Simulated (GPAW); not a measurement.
# Bands by layer and vacuum level of the (111) face of fcc Al (6-atom slab), part 3 of 3

How far below the vacuum do the levels of the (111) face of fcc Al (6-atom slab) lie, and where along the normal do they sit?

Measurements to set the runs against:
- Work function, clean Al(111): 4.24 eV (quoted literature experimental value). Quoted in “Microstructure, Corrosion and Mechanical Properties of TiC Particles/Al-5Mg Composite Fillers for Tungsten Arc Welding of 5083 Aluminum Alloy”, 2019, pmc:6766326.

GPAW 26.7.0; DFT, PBEsol, PAW datasets of GPAW, plane waves, scalar-relativistic.

So far, work function, upper face (eV): step 2 (relaxing the atoms) 4.20.

### 3. Layer-resolved bands, DOS and potential (continued)

Peaks of A(k,E) at the labelled points: for each region the eleven nearest the zero at most, each over 6 % of that point's highest, and the highest may be left out; weight and spread sum the levels within three half widths or 0.3 eV, so near peaks share levels. Peaks of the spectral function, the first 40 of 54 rows:

```
point  weight on  E (eV)  A (1/eV)  weight near the peak  rms spread of levels (eV)
    K      total   -3.18     5.701                     6                      0.239
    K      total   -2.74     5.535                     6                      0.239
    K      total   -1.86     4.694                     4                      0.245
    K      total    -1.4     2.689                     3                      0.217
    K      total   -0.68     3.581                     2                          0
    K      total    0.82     3.835                     3                      0.137
    K        top   -3.16     1.351                  1.82                      0.227
    K        top   -2.72     2.054                  1.82                      0.227
    K        top   -1.88     1.504                 1.275                      0.244
    K        top   -1.42     0.811                 0.868                      0.215
    K        top   -0.68     1.301                 0.738                          0
    K        top     0.8     1.385                 1.061                      0.133
    K     middle   -3.18     3.023                  2.36                      0.208
    K     middle   -1.84     1.705                 1.449                      0.239
    K     middle    -1.4     1.067                 1.263                      0.219
    K     middle   -0.68     0.978                 0.523                          0
    K     middle    0.82     1.066                 0.878                      0.142
    Γ      total   -7.08     1.622                     1                          0
    Γ      total   -5.36     1.643                     1                          0
    Γ      total   -3.66     1.638                     1                          0
    Γ      total   -1.54     1.632                     1                          0
    Γ      total    0.58     1.633                     1                          0
    Γ        top   -7.08     0.596                 0.368                          0
    Γ        top   -5.36     0.573                 0.349                          0
    Γ        top   -3.66     0.574                  0.35                          0
    Γ        top   -1.54     0.598                 0.367                          0
    Γ        top    0.58     0.598                 0.367                          0
    Γ     middle   -7.08      0.43                 0.265                          0
    Γ     middle   -5.36     0.495                 0.302                          0
    Γ     middle   -3.66      0.49                   0.3                          0
    Γ     middle   -1.54     0.434                 0.266                          0
    Γ     middle    0.58     0.427                 0.263                          0
    M      total   -5.08     3.774                     4                      0.242
    M      total   -4.62     3.811                     4                      0.242
    M      total   -3.78     3.349                     2                      0.058
    M      total      -3     2.129                     2                      0.261
    M      total   -2.48     2.018                     2                      0.261
    M      total    -1.3     2.339                     2                       0.14
    M      total    -1.1     2.332                     2                       0.14
    M      total    0.46     3.239                     2                      0.029
```

The planar mean, electrostatic potential oscillates, so the rows of the table below give means over windows of 2.31 Å about each position, cut where the curve ends. Its maxima inside the range that stand out by 2 % of the span (Å: eV): 8.2: -0.420, 10.5: -0.706, 12.8: -0.402, 15.2: -0.706, 17.5: -0.420. Its minima: 7.1: -15.7, 9.4: -15.8, 11.7: -15.8, 14.0: -15.8, 16.3: -15.8, 18.6: -15.7.

From the Fermi level. Planar mean, electrostatic potential against z; means over each step:

z (Å), planar mean, electrostatic potential (eV) and a bar from the least value:
```
     1.16        4.1 ##############################
     3.46        4.1 ##############################
     5.77       -0.7 #################
     8.08       -6.9 #
    10.39       -7.3 
    12.70       -6.9 #
    15.01       -7.3 
    17.32       -7.0 #
    19.63       -3.1 ###########
    21.94        4.1 ##############################
    24.25        4.1 ##############################
```

The DOS has structure finer than the step of the table below, so its rows give means over 0.5 eV, whole bins alone (the curve runs from -12.2 to 1.75 eV). Peaks (eV: height): -5.05: 2.51, -3.95: 2.39, -3.05: 2.70, -1.35: 2.70, -0.55: 3.69, -0.05: 2.92, 1.35: 3.18.

The DOS by E, zero at the Fermi level; means over each step:

```
E (eV)  DOS (states/eV/cell)
 -11.5                1.0e-4
 -11.0                 0.132
 -10.5                 0.432
 -10.0                 0.602
  -9.5                 0.819
  -9.0                 0.939
  -8.5                  1.05
  -8.0                  1.20
  -7.5                  1.33
  -7.0                  1.42
  -6.5                  1.53
  -6.0                  1.60
  -5.5                  1.50
  -5.0                  2.15
  -4.5                  1.73
  -4.0                  2.07
  -3.5                  1.97
  -3.0                  2.51
  -2.5                  2.09
  -2.0                  2.28
  -1.5                  2.31
  -1.0                  2.11
  -0.5                  2.85
   0.0                  2.64
   0.5                  2.30
   1.0                  3.01
   1.5                  2.96
```

Electrostatic potential energy averaged over the atom's compensation charge by atom:

| atom | electrostatic potential energy averaged over the atom's compensation charge (eV) |
| --- | --- |
| Al1 | -63.2 |
| Al2 | -63.0 |
| Al3 | -63.1 |
| Al4 | -63.1 |
| Al5 | -63.0 |
| Al6 | -63.2 |

States with weight above 0.08 nearest the zero at K of the zone, within the window kept, -8.0 to 1.2 eV (levels that the program groups as degenerate share a row):

| E (eV) | weight, total | weight, top | weight, middle |
| --- | --- | --- | --- |
| -3.19 | 1.00 | 0.16 | 0.68 |
| -3.18 | 2.00 | 0.45 | 1.10 |
| -2.76 | 2.00 | 0.82 | 0.36 |
| -2.63 | 1.00 | 0.39 | 0.22 |
| -2.05 | 1.00 | 0.41 | 0.19 |
| -1.84 | 2.00 | 0.59 | 0.82 |
| -1.38 | 1.00 | 0.28 | 0.44 |
| -0.68 | 2.00 | 0.74 | 0.52 |
| 0.80 | 2.00 | 0.74 | 0.52 |
| 1.08 | 1.00 | 0.32 | 0.35 |

States with weight above 0.08 nearest the zero at Γ of the zone, within the window kept, -8.0 to 1.2 eV (levels that the program groups as degenerate share a row):

```csv
E (eV),"weight, total","weight, top","weight, middle"
-7.08,1.00,0.37,0.27
-5.36,1.00,0.35,0.30
-3.67,1.00,0.35,0.30
-1.54,1.00,0.37,0.27
0.57,1.00,0.37,0.26
```

States with weight above 0.08 nearest the zero at M of the zone, within the window kept, -8.0 to 1.2 eV (levels that the program groups as degenerate share a row):

```csv
E (eV),"weight, total","weight, top","weight, middle"
-4.64,1.00,0.41,0.18
-4.57,1.00,0.39,0.21
-3.83,1.00,0.37,0.26
-3.71,1.00,0.30,0.41
-3.00,1.00,0.31,0.38
-2.48,1.00,0.34,0.32
-1.34,1.00,0.38,0.24
-1.06,1.00,0.34,0.31
0.44,1.00,0.32,0.35
0.50,1.00,0.38,0.24
```

The largest force component on a free atom is 0.053 eV/Å, a little over the usual target of 0.03 eV/Å. The work function differs by 0.07 eV from that of the relaxation's coarser mesh, a measure of the mesh error.

### 4. Summary of results

```json
{
 "work function": "4.14 eV"
}
```

What this shows: The Fermi level of the (111) face of fcc Al (6-atom slab) lies 4.14 eV below the vacuum. No level with weight over 0.3 between −3.0 and 1.2 eV at the labelled points has over 36 % of its weight in the top region and under 6 % in the middle, the test used here for a surface state; levels near these limits can still be surface states of a thicker slab. Against experiment, the work function is 4.14 eV here and 4.24 eV measured (quoted in “Microstructure, Corrosion and Mechanical Properties of TiC Particles/Al-5Mg Composite Fillers for Tungsten Arc Welding of 5083 Aluminum Alloy”, 2019, pmc:6766326), 0.10 eV lower in the calculation. Small or evenly spaced maxima in the DOS and spectra can be ripples of the k-mesh or the slab's few quantum-well levels. The slab's own atoms span 11.6 Å, so bulk bands appear as a few quantum-well levels, and states of the two faces can mix.

Run times and hardware (GPAW, PBEsol, Al, 6 atoms, cutoff 420 eV), all on 2 MPI ranks of Intel Xeon at 2.80GHz (Skylake/Cascade Lake), shared host:

| run | k-mesh | wall time |
| --- | --- | --- |
| relaxation | 12×12×1 | 4.5 min |
| SCF and bands | 18×18×1 | 2.5 min |

[Logs are printed without paths, hosts, clocks, repeated set-up lines and the standing remarks that a program may print on its own settings, such as how far it seeks lower states.]

[Hosts, paths, dates, database ids (printed as entryN), source tags and the programs' standing remarks are cut or masked in the printed files.]

[Maps of the electrostatic potential energy from the unnamed code leave out the sawtooth potential of an applied field or a dipole correction, so their vacuum need not be flat; work functions include it.]
